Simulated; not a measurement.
## Optical response of MgTe

Aim: the dielectric function of MgTe, and the optical constants that follow from it.

Program: an electronic-structure code. Level of theory: DFT, PBE, plane-wave PAW, default files, scalar-relativistic, independent-particle optical response without local fields. Results are calculated unless marked as measured.

Most raw output is cut from this account.

**1. The structure**

Symmetry: P6_3mc, No. 186, hexagonal system. The conventional cell has a = 4.520 Å, b = 4.520 Å, c = 7.330 Å, α = 90.00°, β = 90.00°, γ = 120.00°. Nearest to Te lie 4 Mg at 2.74 to 2.82 Å. Nearest to Mg lie 4 Te at 2.74 to 2.82 Å. Farther neighbours and most contacts between anions are not listed.

As a file:

```cif
data_structure
_symmetry_space_group_name_H-M 'P6_3mc'
_symmetry_Int_Tables_number 186
_cell_length_a 4.5200
_cell_length_b 4.5200
_cell_length_c 7.3300
_cell_angle_alpha 90.000
_cell_angle_beta 90.000
_cell_angle_gamma 120.000
_cell_volume 129.69
loop_
_atom_site_label
_atom_site_type_symbol
_atom_site_symmetry_multiplicity
_atom_site_Wyckoff_symbol
_atom_site_fract_x
_atom_site_fract_y
_atom_site_fract_z
_atom_site_occupancy
Te1 Te 2 b 0.66667 0.33333 0.88500 1
Mg1 Mg 2 b 0.66667 0.33333 0.50000 1
```

**2. Ground state and bands**

The self-consistent density comes first; it also tells whether there is a gap, which decides the occupations and the need for a Drude term.

This step: DFT, PBE, plane-wave PAW, default files, scalar-relativistic, ground state.

Contents of input.yaml:

```yaml
crystal:
  lattice:
    - [4.52, 0.0, 0.0]
    - [-2.26, 3.9144348251, 0.0]
    - [0.0, 0.0, 7.33]
  atoms:
    - { symbol: Te, position: [0.6666666667, 0.3333333333, 0.885] }
    - { symbol: Te, position: [0.3333333333, 0.6666666667, 0.385] }
    - { symbol: Mg, position: [0.6666666667, 0.3333333333, 0.5] }
    - { symbol: Mg, position: [0.3333333333, 0.6666666667, 0.0] }
kpoints:
  mp_grid: { grid: [6, 6, 3] }
  band_path:
    path:
      - [[0.0, 0.0, 0.0], [0.5, 0.0, 0.0], [0.33333333, 0.33333333, 0.0], [0.0, 0.0, 0.0], [0.0, 0.0, 0.5], [0.5, 0.0, 0.5], [0.33333333, 0.33333333, 0.5], [0.0, 0.0, 0.5]]
      - [[0.5, 0.0, 0.5], [0.5, 0.0, 0.0]]
      - [[0.33333333, 0.33333333, 0.0], [0.33333333, 0.33333333, 0.5]]
    npoints: 6
scf:
  occupations: { method: fermi_dirac, width: 0.05 }
  n_extra_bands: 8
hamiltonian:
  xc: pbe
  pseudopotentials: { kind: paw }
output:
  forces: true
  stress: true
  populations: true
  write_bands: true
  write_density: true
  write_potential: true
  elf: true
  volumetric_format: npy
```

Command:

```
$ dft run input.yaml --threads 4 --pin off --max-ram 8192MiB --backend cpu --events-out ev --progress --plain --runs-dir out
```

Run time: 4.8 s. Hardware: 4 threads of AMD EPYC 7R43, shared host; peak memory 0.53 GiB.

This step gave:

```
free energy                  : -17810.9768 eV
Fermi energy                 : 6.110 eV
gap by band count            : 2.561 eV
electrons                    : 52
symmetry operations          : 12
pressure                     : 2.414 GPa
gap on the k-mesh            : 2.561 eV
volume                       : 129.7 Å³
gap on the path              : 2.561 eV
least direct gap on the path : 2.561 eV
```

There is a gap, 2.56 eV on the path, so no carriers' term is needed. The cell is left with a pressure of 2.4 GPa and forces up to 0.23 eV/Å, as it stands unrelaxed at this level.

The electronic bands at the labelled points (eV, zero at the Fermi level; v1 is the highest filled band, c1 the lowest empty one):

| point | v4 | v3 | v2 | v1 | c1 | c2 | c3 | c4 |
| --- | --- | --- | --- | --- | --- | --- | --- | --- |
| Γ | -1.94 | -1.44 | -1.44 | -1.29 | 1.27 | 1.62 | 3.93 | 3.93 |
| halfway | -3.04 | -2.38 | -1.67 | -1.62 | 2.27 | 2.58 | 3.69 | 4.29 |
| M | -3.38 | -2.71 | -2.37 | -1.90 | 1.74 | 2.54 | 2.99 | 4.22 |
| halfway | -3.37 | -3.10 | -2.47 | -2.40 | 2.49 | 2.79 | 3.56 | 4.40 |
| K | -3.88 | -2.87 | -2.80 | -2.80 | 2.18 | 4.52 | 4.52 | 4.79 |
| halfway | -3.41 | -2.58 | -1.97 | -1.73 | 3.06 | 3.11 | 3.40 | 3.58 |
| Γ | -1.94 | -1.44 | -1.44 | -1.29 | 1.27 | 1.62 | 3.93 | 3.93 |
| halfway | -1.88 | -1.88 | -1.52 | -1.52 | 1.79 | 1.97 | 3.96 | 3.96 |
| A | -1.71 | -1.71 | -1.71 | -1.71 | 2.17 | 2.17 | 4.17 | 4.17 |
| halfway | -2.40 | -2.40 | -2.06 | -2.06 | 2.51 | 2.51 | 3.70 | 3.70 |
| L | -2.35 | -2.35 | -2.26 | -2.26 | 1.89 | 1.89 | 2.87 | 2.87 |
| halfway | -2.99 | -2.99 | -2.06 | -2.06 | 2.35 | 2.35 | 3.44 | 3.44 |
| H | -3.45 | -3.45 | -1.98 | -1.98 | 2.57 | 2.57 | 3.83 | 3.83 |
| halfway | -2.49 | -2.49 | -2.21 | -2.21 | 2.88 | 2.88 | 3.74 | 3.74 |
| A | -1.71 | -1.71 | -1.71 | -1.71 | 2.17 | 2.17 | 4.17 | 4.17 |
| jump to L | -2.35 | -2.35 | -2.26 | -2.26 | 1.89 | 1.89 | 2.87 | 2.87 |
| halfway | -2.96 | -2.61 | -2.13 | -2.04 | 1.81 | 1.90 | 3.42 | 3.71 |
| M | -3.38 | -2.71 | -2.37 | -1.90 | 1.74 | 2.54 | 2.99 | 4.22 |
| jump to K | -3.88 | -2.87 | -2.80 | -2.80 | 2.18 | 4.52 | 4.52 | 4.79 |
| halfway | -3.77 | -3.06 | -2.38 | -2.38 | 2.67 | 3.31 | 3.31 | 4.70 |
| H | -3.45 | -3.45 | -1.98 | -1.98 | 2.57 | 2.57 | 3.83 | 3.83 |

Electrostatic potential energy in the ac plane at fractional y = 0.333, with atoms of Te and Mg within 0.2 Å of it. With pseudopotentials it is smooth inside the atoms' cores, unlike the true potential.

Ten even steps from '0' (-34 eV) to '9' (14 eV), each cell a mean:
```
88888864687457
88888755999757
88888756999747
88888864899557
88888875455578
89998887656788
89998888777888
88988887777788
88888877545678
88888875000468
88888863000167
88888874000267
88788876322578
88788887666788
88888888877888
88888888888888
88888888888888
88888888888888
88888888888888
88888888888888
88888888777888
88888876544678
```
Atoms in or near the plane, at fractional coordinates: Te at (0.67, 0.88), Mg at (0.67, 0.50).

Valence density in the ac plane at fractional y = 0.333, with atoms of Te and Mg within 0.2 Å of it. It is the smooth field of the valence electrons, not physical close to the nuclei.

Ten steps, logarithmic in the rise over the least value, from '0' (0 e/Å³) to '9' (24 e/Å³), each cell a mean:
```
00000123565321
10000124788531
00000125898631
00000124677421
00000012344211
00000011222110
00000001111100
00000000111000
00000000122000
00000002676200
00000003899410
11111002798410
11111101344100
11111000000000
01111000000000
00000000000000
00000000000000
00000000000000
00000000000000
00000000000000
00000001111100
00000012232211
```
Atoms in or near the plane, at fractional coordinates: Te at (0.67, 0.88), Mg at (0.67, 0.50).

**3. Spectrum**

The spectrum is a sum over vertical transitions between filled and empty bands at the fixed density, so many empty bands are needed.

This step: DFT, PBE, plane-wave PAW, default files, scalar-relativistic, independent-particle optical response without local fields.

input.yaml, the sections that differ from step 2:

```yaml
kpoints:
  mp_grid: { grid: [6, 6, 3] }
scf:
  occupations: { method: fixed }
output:
  optics:
    e_range: [0, 22]
    de: 0.05
    sigma: 0.1
    nscf_kmesh: { grid: [9, 9, 5] }
    bands: { spectra_wanted_up_to: 22 }
# crystal, hamiltonian: as in step 2
```

Elapsed: 92 s, on 4 threads; peak memory 1.6 GiB; 6 min of CPU time.

Numbers from this step:

| Quantity | Value |
| --- | --- |
| electronic dielectric constant ε∞, mean over x, y and z (by symmetry where fewer were run) | 6.075 |
| absorption onset, first axis (α over 10⁴ cm⁻¹, or the direct gap if that lies higher) | 2.743 eV |
| main peak of Im epsilon, first axis | 4.566 eV |
| centre of weight of the strongest loss peak in the window | 14.13 eV |
| photocurrent from vertical transitions in a film 500 nm thick on a perfect mirror (two passes), AM1.5G, no front reflection, all carriers collected | 3.777 mA/cm² |
| least direct gap on the mesh | 2.561 eV |
| bands summed | 93 |
| spectra valid up to | 31.35 eV |
| program's estimate of the k-sum error in Im epsilon | 0.07 % |
| electrons in the f-sum | 31.55 |

The Im ε has structure finer than the step of the table below, so its rows give means over 1 eV, whole bins alone (the curve runs from 0 to 22 eV). Peaks (eV: height): E ∥ x or y 4.5: 21.4; E ∥ z 4.5: 19.0, 5.2: 13.2.

Table of Im ε by photon energy; means over each step:

| photon energy (eV) | E ∥ x or y | E ∥ z |
| --- | --- | --- |
| 1 | 0 | 0 |
| 2 | 0 | 0.00202 |
| 3 | 0.586 | 0.858 |
| 4 | 7.67 | 10.2 |
| 5 | 13.2 | 11.7 |
| 6 | 8.73 | 8.15 |
| 7 | 5.30 | 5.00 |
| 8 | 2.73 | 2.70 |
| 9 | 1.45 | 1.35 |
| 10 | 0.869 | 0.906 |
| 11 | 0.531 | 0.623 |
| 12 | 0.428 | 0.458 |
| 13 | 0.458 | 0.371 |
| 14 | 0.343 | 0.328 |
| 15 | 0.341 | 0.338 |
| 16 | 0.257 | 0.252 |
| 17 | 0.196 | 0.216 |
| 18 | 0.157 | 0.169 |
| 19 | 0.130 | 0.132 |
| 20 | 0.106 | 0.0937 |
| 21 | 0.0824 | 0.0687 |

The Re ε by photon energy:

| photon energy (eV) | E ∥ x or y | E ∥ z |
| --- | --- | --- |
| 0 | 6.03 | 6.17 |
| 1 | 6.23 | 6.39 |
| 2 | 7.01 | 7.26 |
| 3 | 9.24 | 9.58 |
| 4 | 14.1 | 14.4 |
| 5 | -0.219 | 4.97 |
| 6 | -1.90 | -1.26 |
| 7 | -3.89 | -3.69 |
| 8 | -2.94 | -2.67 |
| 9 | -1.89 | -1.71 |
| 10 | -1.26 | -1.08 |
| 11 | -0.684 | -0.658 |
| 12 | -0.189 | -0.282 |
| 13 | -0.0800 | -0.0719 |
| 14 | 0.0857 | 0.108 |
| 15 | 0.161 | 0.206 |
| 16 | 0.252 | 0.286 |
| 17 | 0.349 | 0.348 |
| 18 | 0.422 | 0.409 |
| 19 | 0.496 | 0.499 |
| 20 | 0.543 | 0.543 |
| 21 | 0.595 | 0.604 |
| 22 | 0.636 | 0.666 |

The reflectivity at normal incidence has structure finer than the step of the table below, so its rows give means over 0.5 eV, whole bins alone (the curve runs from 0 to 22 eV). Peaks (eV: height): E ∥ x or y 4.65: 51.7, 8.65: 56.4; E ∥ z 4.55: 50.1, 8.60: 58.5.

The reflectivity at normal incidence by photon energy; means over each step:

| photon energy (eV) | E ∥ x or y (%) | E ∥ z (%) |
| --- | --- | --- |
| 0.5 | 17.9 | 18.3 |
| 1.0 | 18.3 | 18.8 |
| 1.5 | 19.1 | 19.6 |
| 2.0 | 20.4 | 21.1 |
| 2.5 | 22.6 | 23.7 |
| 3.0 | 25.7 | 26.4 |
| 3.5 | 30.3 | 31.6 |
| 4.0 | 37.3 | 41.0 |
| 4.5 | 47.7 | 47.2 |
| 5.0 | 43.4 | 39.0 |
| 5.5 | 42.4 | 45.8 |
| 6.0 | 45.3 | 44.5 |
| 6.5 | 46.9 | 47.2 |
| 7.0 | 52.8 | 51.0 |
| 7.5 | 52.0 | 51.0 |
| 8.0 | 53.5 | 52.3 |
| 8.5 | 55.3 | 57.5 |
| 9.0 | 55.0 | 53.9 |
| 9.5 | 54.7 | 51.9 |
| 10.0 | 54.6 | 50.5 |
| 10.5 | 53.5 | 48.8 |
| 11.0 | 52.0 | 47.6 |
| 11.5 | 46.2 | 43.7 |
| 12.0 | 34.7 | 37.7 |
| 12.5 | 26.2 | 33.7 |
| 13.0 | 24.1 | 27.2 |
| 13.5 | 23.9 | 21.7 |
| 14.0 | 18.1 | 16.8 |
| 14.5 | 12.9 | 12.3 |
| 15.0 | 14.3 | 11.9 |
| 15.5 | 11.8 | 11.5 |
| 16.0 | 10.2 | 9.19 |
| 16.5 | 8.45 | 7.30 |
| 17.0 | 6.65 | 6.43 |
| 17.5 | 5.56 | 5.43 |
| 18.0 | 4.67 | 4.99 |
| 18.5 | 3.77 | 3.87 |
| 19.0 | 3.13 | 3.15 |
| 19.5 | 2.71 | 2.89 |
| 20.0 | 2.37 | 2.40 |
| 20.5 | 1.99 | 1.92 |
| 21.0 | 1.71 | 1.59 |
| 21.5 | 1.46 | 1.28 |

The loss function −Im 1/ε at q → 0 by energy loss; read off at these points:

| energy loss (eV) | E ∥ x or y | E ∥ z |
| --- | --- | --- |
| 2.00 | 0 | 0 |
| 2.50 | 6.4e-6 | 7.1e-4 |
| 3.00 | 0.00763 | 0.00991 |
| 3.50 | 0.00905 | 0.00963 |
| 4.00 | 0.0280 | 0.0334 |
| 4.50 | 0.0370 | 0.0530 |
| 5.00 | 0.101 | 0.0789 |
| 5.50 | 0.100 | 0.0984 |
| 6.00 | 0.107 | 0.130 |
| 6.50 | 0.122 | 0.131 |
| 7.00 | 0.124 | 0.131 |
| 7.50 | 0.162 | 0.164 |
| 8.00 | 0.170 | 0.187 |
| 8.50 | 0.204 | 0.194 |
| 9.00 | 0.255 | 0.286 |
| 9.50 | 0.307 | 0.356 |
| 10.00 | 0.369 | 0.459 |
| 10.50 | 0.505 | 0.594 |
| 11.00 | 0.699 | 0.751 |
| 11.50 | 1.11 | 0.981 |
| 12.00 | 2.06 | 1.60 |
| 12.50 | 2.10 | 1.87 |
| 13.00 | 2.01 | 2.42 |
| 13.25 | 2.27 | 2.93 |
| 13.50 | 2.56 | 2.82 |
| 14.00 | 2.94 | 2.86 |
| 14.50 | 2.08 | 2.19 |
| 14.90 | 2.47 | 2.13 |
| 15.00 | 2.44 | 2.14 |
| 15.50 | 2.20 | 2.18 |
| 16.00 | 1.98 | 1.74 |
| 16.50 | 1.58 | 1.42 |
| 17.00 | 1.22 | 1.28 |
| 17.50 | 1.02 | 1.03 |
| 18.00 | 0.761 | 0.828 |
| 18.50 | 0.584 | 0.590 |
| 19.00 | 0.489 | 0.503 |
| 19.50 | 0.418 | 0.420 |
| 20.00 | 0.340 | 0.301 |
| 20.50 | 0.276 | 0.221 |
| 21.00 | 0.223 | 0.184 |
| 21.50 | 0.190 | 0.149 |
| 22.00 | 0.153 | 0.151 |

The refractive index n and extinction k by photon energy:

| photon energy (eV) | n, E ∥ x or y | k, E ∥ x or y | n, E ∥ z | k, E ∥ z |
| --- | --- | --- | --- | --- |
| 0 | 2.46 | 0 | 2.48 | 0 |
| 1 | 2.50 | 0 | 2.53 | 0 |
| 2 | 2.65 | 0 | 2.69 | 0 |
| 3 | 3.04 | 0.108 | 3.10 | 0.148 |
| 4 | 3.87 | 0.896 | 4.02 | 1.34 |
| 5 | 2.20 | 2.25 | 2.86 | 1.80 |
| 6 | 1.91 | 2.35 | 1.78 | 2.10 |
| 7 | 1.12 | 2.27 | 1.08 | 2.20 |
| 8 | 0.743 | 1.87 | 0.793 | 1.82 |
| 9 | 0.494 | 1.46 | 0.496 | 1.40 |
| 10 | 0.360 | 1.18 | 0.421 | 1.12 |
| 11 | 0.289 | 0.876 | 0.323 | 0.873 |
| 12 | 0.354 | 0.560 | 0.354 | 0.638 |
| 13 | 0.453 | 0.534 | 0.409 | 0.489 |
| 14 | 0.455 | 0.348 | 0.469 | 0.333 |
| 15 | 0.515 | 0.323 | 0.551 | 0.312 |
| 16 | 0.557 | 0.241 | 0.577 | 0.219 |
| 17 | 0.612 | 0.159 | 0.615 | 0.174 |
| 18 | 0.660 | 0.116 | 0.652 | 0.123 |
| 19 | 0.710 | 0.0903 | 0.713 | 0.0943 |
| 20 | 0.740 | 0.0703 | 0.740 | 0.0618 |
| 21 | 0.773 | 0.0521 | 0.779 | 0.0436 |
| 22 | 0.798 | 0.0390 | 0.817 | 0.0415 |

Optical constants at common wavelengths, from n + ik = √ε:

| wavelength (nm) | n xy | k xy | R (%) xy | 1/α xy | n z | k z | R (%) z | 1/α z |
| --- | --- | --- | --- | --- | --- | --- | --- | --- |
| 1550 | 2.48 | 0.000 | 18.1 | over 1 mm | 2.51 | 0.000 | 18.5 | over 1 mm |
| 1064 | 2.51 | 0.000 | 18.5 | over 1 mm | 2.55 | 0.000 | 19.0 | over 1 mm |
| 633 | 2.64 | 0.000 | 20.3 | over 1 mm | 2.68 | 0.000 | 20.9 | over 1 mm |
| 532 | 2.74 | 0.000 | 21.6 | over 1 mm | 2.81 | 0.000 | 22.5 | over 1 mm |
| 450 | 2.95 | 0.041 | 24.4 | 881 nm | 3.01 | 0.101 | 25.2 | 353 nm |
| 405 | 3.07 | 0.117 | 25.9 | 275 nm | 3.13 | 0.157 | 26.7 | 206 nm |
| 308 | 3.88 | 0.917 | 37.0 | 27 nm | 4.01 | 1.377 | 40.6 | 18 nm |

Rows near the edge hang on the gap, which this functional as a rule makes too small, and phonon-assisted absorption is left out.

Through 1 µm of it, D65 light comes out yellow-green (x = 0.378, y = 0.445; 63 % transmitted). A larger true gap would move the edge to shorter wavelengths and change the colour.

At 1064 nm the birefringence n(z) − n(x) is +0.033: the crystal is uniaxial positive at this level.

The f-sum over the summed bands holds 31.5 of the cell's 52 electrons outside the frozen cores, 36 of which lie in bands more than 12 eV below the Fermi level, whose transitions come at higher energies. Up to 22 eV the strength has a mean oscillator energy of 6.0 eV, well above the main peak, so higher transitions carry much of it.

**4. Static response with local fields**

A static field by perturbation theory: the induced potential is included, and the Born charges come with it.

This step: DFT, PBE, plane-wave PAW, default files, scalar-relativistic, static field response by perturbation theory with local fields.

Edit input.yaml of step 3 so:

```diff
@@ -17,8 +17,2 @@
   pseudopotentials: { kind: paw }
-output:
-  optics:
-    e_range: [0, 22]
-    de: 0.05
-    sigma: 0.1
-    nscf_kmesh: { grid: [9, 9, 5] }
-    bands: { spectra_wanted_up_to: 22 }
+dielectric: {}
```

It took 49 s on 4 threads; peak memory 1.1 GiB; 3.1 min of CPU time.

Numbers from this step:

```
electronic dielectric constant ε∞, mean over x, y and z (by symmetry where fewer were run) : 5.525
```

ε∞ with local fields:

```
5.47 0.00 0.00
0.00 5.47 0.00
0.00 0.00 5.64
```

Diagonal elements. Born, by row:

| atom | Z*xx (e) | Z*yy (e) | Z*zz (e) |
| --- | --- | --- | --- |
| Te1 | -1.872 | -1.872 | -1.951 |
| Te2 | -1.872 | -1.872 | -1.951 |
| Mg3 | 1.872 | 1.872 | 1.951 |
| Mg4 | 1.872 | 1.872 | 1.951 |

Mean Born charges are Te -1.90 and Mg +1.90, against formal valences of -2 and +2. They lie near the ionic values.

**5. Summary of results**

| Item | Value |
| --- | --- |
| gap on the path | 2.56 eV |
| least direct gap on the path | 2.56 eV |
| electronic dielectric constant ε∞, mean over x, y and z (by symmetry where fewer were run) (independent particles) | 6.08 |
| absorption onset, first axis (α over 10⁴ cm⁻¹, or the direct gap if that lies higher) | 2.74 eV |
| main peak of Im epsilon, first axis | 4.57 eV |
| centre of weight of the strongest loss peak in the window, first axis | 14.1 eV |
| photocurrent from vertical transitions in a film 500 nm thick on a perfect mirror (two passes), AM1.5G, no front reflection, all carriers collected | 3.78 mA/cm² |
| electronic dielectric constant ε∞, mean over x, y and z (by symmetry where fewer were run) (static response with local fields) | 5.53 |

**Reading.** At this level (PBE, independent particles) MgTe has a mean ε∞ = 6.08 (5.53 with local fields) and n = 2.48 at 1550 nm (E ∥ x); absorption sets in near 2.7 eV, and Im ε peaks at 4.6 eV (E ∥ x). The gap on the path is direct, 2.56 eV. The absorption coefficient passes 10⁴ cm⁻¹ at 2.74 eV, inside the visible range. The strongest loss structure up to 22 eV has its centre of weight at 14.1 eV; a free-electron gas of the 31.5 electrons in the f-sum would put its plasmon at 18.3 eV. Distinct maxima of Im ε, read by a parabola through the highest points, lie at 4.57 eV (22) and 5.35 eV (11) for E ∥ x or y. The f-sum over the summed bands holds 31.5 of the cell's 52 electrons outside the frozen cores, 36 of which lie in bands more than 12 eV below the Fermi level, whose transitions come at higher energies. Up to 22 eV the strength has a mean oscillator energy of 6.0 eV, well above the main peak, so higher transitions carry much of it. Through 1 µm of it, D65 light comes out yellow-green (x = 0.378, y = 0.445; 63 % transmitted). A larger true gap would move the edge to shorter wavelengths and change the colour. At 1064 nm the birefringence n(z) − n(x) is +0.033: the crystal is uniaxial positive at this level. In the base spectrum excitons and phonon-assisted transitions are missing, and so are local fields; PBE gaps are as a rule too small, which pulls the onset down and ε∞ up. In the base run ε includes the program's bounded estimate of what the bands above those summed add. Spin-orbit coupling is left out although heavy atoms are present.

[Logs are printed without paths, hosts, clocks, repeated set-up lines and the standing remarks that a program may print on its own settings, such as how far it seeks lower states.]

[Hosts, paths, dates, database ids (printed as entryN), source tags and the programs' standing remarks are cut or masked in the printed files.]
